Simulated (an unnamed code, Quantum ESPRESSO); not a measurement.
# AlP: band edges in two programs, part 4 of 6

Wanted: the same band-edge quantities of AlP from two programs at one cell.

Quantum ESPRESSO 7.5 and the unnamed code; DFT LDA, scalar-relativistic, plane waves, PseudoDojo norm-conserving pseudopotentials.

So far, gap (eV): step 4 (effective masses, Quantum ESPRESSO) 1.79.

## (7) Zone-centre phonons and dielectric response, Quantum ESPRESSO

Polar scattering is set by the two dielectric constants and the longitudinal optical modes, which linear response at the zone centre gives.

This step: DFT LDA, scalar-relativistic, plane waves, PseudoDojo norm-conserving pseudopotentials (Quantum ESPRESSO 7.5).

Input file ph.in:

```
phonons
&inputph
   prefix = 'x'
   outdir = './tmp'
   fildyn = 'g.dyn'
   tr2_ph = 1.0d-16
   epsil = .true.
/
0.000000000 0.000000000 0.000000000
```

Input file scf.in:

```
&control
   calculation = 'scf'
   prefix = 'x'
   outdir = './tmp'
   pseudo_dir = './pseudo'
   tprnfor = .true.
   tstress = .true.
/
&system
   ibrav = 0
   nat = 4
   ntyp = 2
   ecutwfc = 48.0
   occupations = 'fixed'
   nbnd = 10
/
&electrons
   conv_thr = 1.0d-12
   mixing_beta = 0.7
   electron_maxstep = 100
/
ATOMIC_SPECIES
 Al     26.9815  Al.upf
 P      30.9738  P.upf
CELL_PARAMETERS angstrom
     3.829680231    0.000000000    0.000000000
    -1.914840115    3.316600368    0.000000000
     0.000000000    0.000000000    6.289820807
ATOMIC_POSITIONS crystal
 Al     0.333333333   0.666666667   0.000130265
 Al     0.666666667   0.333333333   0.500130265
 P      0.333333333   0.666666667   0.374869735
 P      0.666666667   0.333333333   0.874869735
K_POINTS automatic
 9 9 4 0 0 0
```

Started as:

```sh
$ OMP_NUM_THREADS=1 mpirun -n 4 ph.x -nk 4 -in ph.in > ph.out
```

What it wrote:

```text
[banner, memory and clock lines left out]
Program PHONON v.7.5

     ./tmp/x.save/

     IMPORTANT: XC functional enforced from input :
     Exchange-correlation= PW
                           (   1   4   0   0   0   0   0)
     Any further DFT definition will be discarded
     Please, verify this is what you really want

     G-vector sticks info

     Reading collected, re-writing distributed wavefunctions in ./tmp/

     Number and degeneracy of irreps per q-point
       N         xq(1)         xq(2)         xq(3)   N irreps
       1   0.000000000   0.000000000   0.000000000       8
        1   1   1   1   2   2   2   2

     Calculation of q =    0.0000000   0.0000000   0.0000000

     phonons

     bravais-lattice index     =            0
     lattice parameter (alat)  =       7.2370  a.u.
     unit-cell volume          =     539.1263 (a.u.)^3
     number of atoms/cell      =            4
     number of atomic types    =            2
     kinetic-energy cut-off    =      48.0000  Ry
     charge density cut-off    =     192.0000  Ry
     convergence threshold     =      1.0E-16
     beta                      =       0.7000
     number of iterations used =            4
     Exchange-correlation= PW
                           (   1   4   0   0   0   0   0)

     celldm(1)=    7.23705  celldm(2)=    0.00000  celldm(3)=    0.00000
     celldm(4)=    0.00000  celldm(5)=    0.00000  celldm(6)=    0.00000

     crystal axes: (cart. coord. in units of alat)
               a(1) = (  1.0000  0.0000  0.0000 )
               a(2) = ( -0.5000  0.8660  0.0000 )
               a(3) = (  0.0000  0.0000  1.6424 )

     reciprocal axes: (cart. coord. in units 2 pi/alat)
               b(1) = (  1.0000  0.5774 -0.0000 )
               b(2) = (  0.0000  1.1547  0.0000 )
               b(3) = (  0.0000 -0.0000  0.6089 )

     Atoms inside the unit cell:

     Cartesian axes

     site n.  atom      mass           positions (alat units)
        1  Al     26.9815   tau(    1) = (   -0.00000    0.57735    0.00021  )
        2  Al     26.9815   tau(    2) = (    0.50000    0.28868    0.82141  )
        3  P      30.9738   tau(    3) = (   -0.00000    0.57735    0.61568  )
        4  P      30.9738   tau(    4) = (    0.50000    0.28868    1.43688  )

     Computing dynamical matrix for
                    q = (   0.0000000   0.0000000   0.0000000 )

     13 Sym.Ops. (with q -> -q+G )

     G cutoff =  254.7207  (  24185 G-vectors)     FFT grid: ( 32, 32, 54)
     number of k points=    36
                       cart. coord. in units 2pi/alat
        k(    1) = (   0.0000000   0.0000000   0.0000000), wk =   0.0061728
        k(    2) = (   0.0000000   0.0000000   0.1522174), wk =   0.0123457
        k(    3) = (   0.0000000   0.0000000  -0.3044348), wk =   0.0061728
        k(    4) = (   0.0000000   0.1283001   0.0000000), wk =   0.0370370
        k(    5) = (   0.0000000   0.1283001   0.1522174), wk =   0.0740741
        k(    6) = (   0.0000000   0.1283001  -0.3044348), wk =   0.0370370
        k(    7) = (   0.0000000   0.2566001   0.0000000), wk =   0.0370370
        k(    8) = (   0.0000000   0.2566001   0.1522174), wk =   0.0740741
        k(    9) = (   0.0000000   0.2566001  -0.3044348), wk =   0.0370370
        k(   10) = (   0.0000000   0.3849002   0.0000000), wk =   0.0370370
        k(   11) = (   0.0000000   0.3849002   0.1522174), wk =   0.0740741
        k(   12) = (   0.0000000   0.3849002  -0.3044348), wk =   0.0370370
        k(   13) = (   0.0000000   0.5132002   0.0000000), wk =   0.0370370
        k(   14) = (   0.0000000   0.5132002   0.1522174), wk =   0.0740741
        k(   15) = (   0.0000000   0.5132002  -0.3044348), wk =   0.0370370
        k(   16) = (   0.1111111   0.1924501   0.0000000), wk =   0.0370370
[...]
k(   29) = (   0.2222222   0.3849002   0.1522174), wk =   0.0740741
        k(   30) = (   0.2222222   0.3849002  -0.3044348), wk =   0.0370370
        k(   31) = (   0.2222222   0.5132002   0.0000000), wk =   0.0740741
        k(   32) = (   0.2222222   0.5132002   0.1522174), wk =   0.1481481
        k(   33) = (   0.2222222   0.5132002  -0.3044348), wk =   0.0740741
        k(   34) = (   0.3333333   0.5773503   0.0000000), wk =   0.0123457
        k(   35) = (   0.3333333   0.5773503   0.1522174), wk =   0.0246914
        k(   36) = (   0.3333333   0.5773503  -0.3044348), wk =   0.0123457

     PseudoPot. # 1 for Al read from file:
     ./pseudo/Al.upf
     Pseudo is Norm-conserving + core correction, Zval =  3.0
     Using radial grid of 1854 points,  6 beta functions with:
                l(1) =   0
                l(2) =   0
                l(3) =   1
                l(4) =   1
                l(5) =   2
                l(6) =   2

     PseudoPot. # 2 for P  read from file:
     ./pseudo/P.upf
     Pseudo is Norm-conserving + core correction, Zval =  5.0
     Using radial grid of 1298 points,  6 beta functions with:
                l(1) =   0
                l(2) =   0
                l(3) =   1
                l(4) =   1
                l(5) =   2
                l(6) =   2

     Mode symmetry, C_6v (6mm)  point group:

     Electric field:
     Dielectric constant
     Born effective charges as d Force / d E

     Atomic displacements:
     There are    8 irreducible representations

     Representation     1      1 modes -  To be done

     Representation     2      1 modes -  To be done

     Representation     3      1 modes -  To be done

     Representation     4      1 modes -  To be done

     Representation     5      2 modes -  To be done

     Representation     6      2 modes -  To be done

     Representation     7      2 modes -  To be done

     Representation     8      2 modes -  To be done

     Alpha used in Ewald sum =   1.9000

     Electric Fields Calculation

      thresh= 1.000E-02 alpha_mix =  0.700 |ddv_scf|^2 =  5.845E-07

      thresh= 7.645E-05 alpha_mix =  0.700 |ddv_scf|^2 =  5.287E-08

      thresh= 2.299E-05 alpha_mix =  0.700 |ddv_scf|^2 =  2.654E-10

      thresh= 1.629E-06 alpha_mix =  0.700 |ddv_scf|^2 =  7.042E-12

      thresh= 2.654E-07 alpha_mix =  0.700 |ddv_scf|^2 =  4.349E-13

      thresh= 6.595E-08 alpha_mix =  0.700 |ddv_scf|^2 =  9.673E-15

      thresh= 9.835E-09 alpha_mix =  0.700 |ddv_scf|^2 =  3.190E-16

      thresh= 1.786E-09 alpha_mix =  0.700 |ddv_scf|^2 =  3.101E-18

     End of electric fields calculation

          Dielectric constant in cartesian axis

          (       8.388981984      -0.000000001       0.000000000 )
          (      -0.000000001       8.388981986       0.000000000 )
          (       0.000000000      -0.000000000       8.552845755 )

[...]
Ey  (        0.00000       -2.16178       -0.00000 )
      Ez  (        0.00000       -0.00000       -2.29831 )
           atom    4  P     Mean Z*:       -2.20729
      Ex  (       -2.16178        0.00000        0.00000 )
      Ey  (        0.00000       -2.16178       -0.00000 )
      Ez  (       -0.00000       -0.00000       -2.29831 )

          Effective charges Sum: Mean:       -0.01284
             -0.03937        0.00000       -0.00000
              0.00000       -0.03937       -0.00000
             -0.00000        0.00000        0.04023

          Effective charges (d Force / dE) in cartesian axis with asr applied:
           atom    1  Al    Mean Z*:        2.20408
      E*x (        2.15194       -0.00000        0.00000 )
      E*y (       -0.00000        2.15194        0.00000 )
      E*z (        0.00000        0.00000        2.30837 )
           atom    2  Al    Mean Z*:        2.20408
      E*x (        2.15194       -0.00000        0.00000 )
      E*y (       -0.00000        2.15194        0.00000 )
      E*z (        0.00000       -0.00000        2.30837 )
           atom    3  P     Mean Z*:       -2.20408
      E*x (       -2.15194        0.00000       -0.00000 )
      E*y (        0.00000       -2.15194       -0.00000 )
      E*z (        0.00000       -0.00000       -2.30837 )
           atom    4  P     Mean Z*:       -2.20408
      E*x (       -2.15194        0.00000        0.00000 )
      E*y (        0.00000       -2.15194       -0.00000 )
      E*z (       -0.00000       -0.00000       -2.30837 )

     Representation #   1 mode #   1

     Self-consistent Calculation

      thresh= 1.000E-02 alpha_mix =  0.700 |ddv_scf|^2 =  3.865E-07

      thresh= 6.217E-05 alpha_mix =  0.700 |ddv_scf|^2 =  3.264E-08

      thresh= 1.807E-05 alpha_mix =  0.700 |ddv_scf|^2 =  3.271E-10

      thresh= 1.809E-06 alpha_mix =  0.700 |ddv_scf|^2 =  6.603E-12

      thresh= 2.570E-07 alpha_mix =  0.700 |ddv_scf|^2 =  2.896E-13

      thresh= 5.381E-08 alpha_mix =  0.700 |ddv_scf|^2 =  5.482E-15

      thresh= 7.404E-09 alpha_mix =  0.700 |ddv_scf|^2 =  1.656E-17

     End of self-consistent calculation

     Convergence has been achieved

     Representation #   2 mode #   2

     Self-consistent Calculation

      thresh= 1.000E-02 alpha_mix =  0.700 |ddv_scf|^2 =  1.223E-08

[...]
End of self-consistent calculation

     Convergence has been achieved

     Representation #   3 mode #   3

     Self-consistent Calculation

[...]
End of self-consistent calculation

     Convergence has been achieved

     Representation #   4 mode #   4

     Self-consistent Calculation

[...]
End of self-consistent calculation

     Convergence has been achieved

     Representation #   5 modes #   5   6

     Self-consistent Calculation

[...]
End of self-consistent calculation

     Convergence has been achieved

     Representation #   6 modes #   7   8

     Self-consistent Calculation

[...]
End of self-consistent calculation

     Convergence has been achieved

     Representation #   7 modes #   9  10

     Self-consistent Calculation

[...]
thresh= 3.919E-08 alpha_mix =  0.700 |ddv_scf|^2 =  2.537E-15

      thresh= 5.037E-09 alpha_mix =  0.700 |ddv_scf|^2 =  2.887E-17

     End of self-consistent calculation

     Convergence has been achieved

     Representation #   8 modes #  11  12

     Self-consistent Calculation

      thresh= 1.000E-02 alpha_mix =  0.700 |ddv_scf|^2 =  1.383E-07

      thresh= 3.719E-05 alpha_mix =  0.700 |ddv_scf|^2 =  1.696E-08

      thresh= 1.302E-05 alpha_mix =  0.700 |ddv_scf|^2 =  8.291E-11

      thresh= 9.105E-07 alpha_mix =  0.700 |ddv_scf|^2 =  3.224E-13

      thresh= 5.678E-08 alpha_mix =  0.700 |ddv_scf|^2 =  4.820E-15

      thresh= 6.942E-09 alpha_mix =  0.700 |ddv_scf|^2 =  3.895E-17

     End of self-consistent calculation

     Convergence has been achieved

     Number of q in the star =    1
     List of q in the star:
          1   0.000000000   0.000000000   0.000000000

          Dielectric constant in cartesian axis

          (       8.388981984      -0.000000001       0.000000000 )
          (      -0.000000001       8.388981986       0.000000000 )
          (       0.000000000      -0.000000000       8.552845755 )

          Effective charges (d Force / dE) in cartesian axis without acoustic sum rule applied (asr)

           atom    1  Al    Mean Z*:        2.20087
      Ex  (        2.14210        0.00000        0.00000 )
      Ey  (        0.00000        2.14210        0.00000 )
      Ez  (        0.00000       -0.00000        2.31842 )
           atom    2  Al    Mean Z*:        2.20087
      Ex  (        2.14210        0.00000        0.00000 )
      Ey  (        0.00000        2.14210        0.00000 )
      Ez  (        0.00000       -0.00000        2.31842 )
           atom    3  P     Mean Z*:       -2.20729
      Ex  (       -2.16178        0.00000       -0.00000 )
      Ey  (        0.00000       -2.16178       -0.00000 )
      Ez  (        0.00000       -0.00000       -2.29831 )
           atom    4  P     Mean Z*:       -2.20729
      Ex  (       -2.16178        0.00000        0.00000 )
      Ey  (        0.00000       -2.16178       -0.00000 )
      Ez  (       -0.00000       -0.00000       -2.29831 )

          Effective charges Sum: Mean:       -0.01284
             -0.03937        0.00000       -0.00000
              0.00000       -0.03937       -0.00000
             -0.00000        0.00000        0.04023

          Effective charges (d Force / dE) in cartesian axis with asr applied:
           atom    1  Al    Mean Z*:        2.20408
      E*x (        2.15194       -0.00000        0.00000 )
      E*y (       -0.00000        2.15194        0.00000 )
      E*z (        0.00000        0.00000        2.30837 )
           atom    2  Al    Mean Z*:        2.20408
      E*x (        2.15194       -0.00000        0.00000 )
      E*y (       -0.00000        2.15194        0.00000 )
      E*z (        0.00000       -0.00000        2.30837 )
           atom    3  P     Mean Z*:       -2.20408
      E*x (       -2.15194        0.00000       -0.00000 )
      E*y (        0.00000       -2.15194       -0.00000 )
      E*z (        0.00000       -0.00000       -2.30837 )
           atom    4  P     Mean Z*:       -2.20408
      E*x (       -2.15194        0.00000        0.00000 )
      E*y (        0.00000       -2.15194       -0.00000 )
      E*z (       -0.00000       -0.00000       -2.30837 )

     Diagonalizing the dynamical matrix

     q = (    0.000000000   0.000000000   0.000000000 )

 **************************************************************************
     freq (    1) =      -0.014858 [THz] =      -0.495622 [cm-1]
     freq (    2) =       0.025669 [THz] =       0.856241 [cm-1]
     freq (    3) =       0.025669 [THz] =       0.856241 [cm-1]
     freq (    4) =       3.004970 [THz] =     100.235026 [cm-1]
     freq (    5) =       3.004970 [THz] =     100.235026 [cm-1]
     freq (    6) =      10.068364 [THz] =     335.844469 [cm-1]
     freq (    7) =      11.978162 [THz] =     399.548480 [cm-1]
     freq (    8) =      12.759586 [THz] =     425.613977 [cm-1]
     freq (    9) =      12.759586 [THz] =     425.613977 [cm-1]
     freq (   10) =      13.009590 [THz] =     433.953226 [cm-1]
     freq (   11) =      13.182786 [THz] =     439.730418 [cm-1]
     freq (   12) =      13.182786 [THz] =     439.730418 [cm-1]
 **************************************************************************

     Mode symmetry, C_6v (6mm)  point group:

     freq (   1-   1) =         -0.5  [cm-1]   --> A_1             I+R
     freq (   2-   3) =          0.9  [cm-1]   --> E_1             I+R
     freq (   4-   5) =        100.2  [cm-1]   --> E_2             R
     freq (   6-   6) =        335.8  [cm-1]   --> B_1
     freq (   7-   7) =        399.5  [cm-1]   --> B_1
     freq (   8-   9) =        425.6  [cm-1]   --> E_2             R
     freq (  10-  10) =        434.0  [cm-1]   --> A_1             I+R
     freq (  11-  12) =        439.7  [cm-1]   --> E_1             I+R
```

ε∞:

```
8.39 0.00 0.00
0.00 8.39 0.00
0.00 0.00 8.55
```

Born charge (rows field, columns displacement), before the sum rule (e), principal values of the symmetric part by kind of site:

```
atom  atoms with these values    low  middle   high   mean
 Al1                        2   2.14    2.14   2.32   2.20
  P3                        2  -2.30   -2.16  -2.16  -2.21
```

In full for P3:

```
-2.16  0.00  0.00
 0.00 -2.16  0.00
 0.00  0.00 -2.30
```

Normalised displacements of the dynamical-matrix file; no sum rule. Modes at Γ, with each element's share of the kinetic energy:

```
mode  frequency (cm⁻¹)  symmetry  Al %  P %
   1              -0.5   A_1 I+R    47   53
   2               0.9   E_1 I+R    47   53
   3               0.9   E_1 I+R    47   53
   4             100.2     E_2 R    47   53
   5             100.2     E_2 R    47   53
   6             335.8       B_1    32   68
   7             399.5       B_1    68   32
   8             425.6     E_2 R    53   47
   9             425.6     E_2 R    53   47
  10             434.0   A_1 I+R    53   47
  11             439.7   E_1 I+R    53   47
  12             439.7   E_1 I+R    53   47
```

Displacements in mode 5 (100.2 cm⁻¹), the largest set to 1:
```
Al1 -0.47  1.00  0.00
Al2  0.47 -1.00  0.00
P3   0.46 -0.99  0.00
P4  -0.46  0.99  0.00
```

Displacements in mode 10 (434.0 cm⁻¹), the largest set to 1:
```
Al1  0.00  0.00 -1.00
Al2  0.00  0.00 -1.00
P3   0.00  0.00  0.87
P4   0.00  0.00  0.87
```

The principal values of the ε∞ are 8.39, 8.39 and 8.55. Mean Born charge (rows field, columns displacement), before the sum rule: Al1 2.20, P3 -2.21 e.

(Part 4 of 6 ends here.)

[Launcher and loader lines and one remark on files are left out of these logs.]

[Logs are printed without paths, hosts, clocks, repeated set-up lines and the standing remarks that a program may print on its own settings, such as how far it seeks lower states.]

[Hosts, paths, dates, database ids (printed as entryN), source tags and the programs' standing remarks are cut or masked in the printed files.]
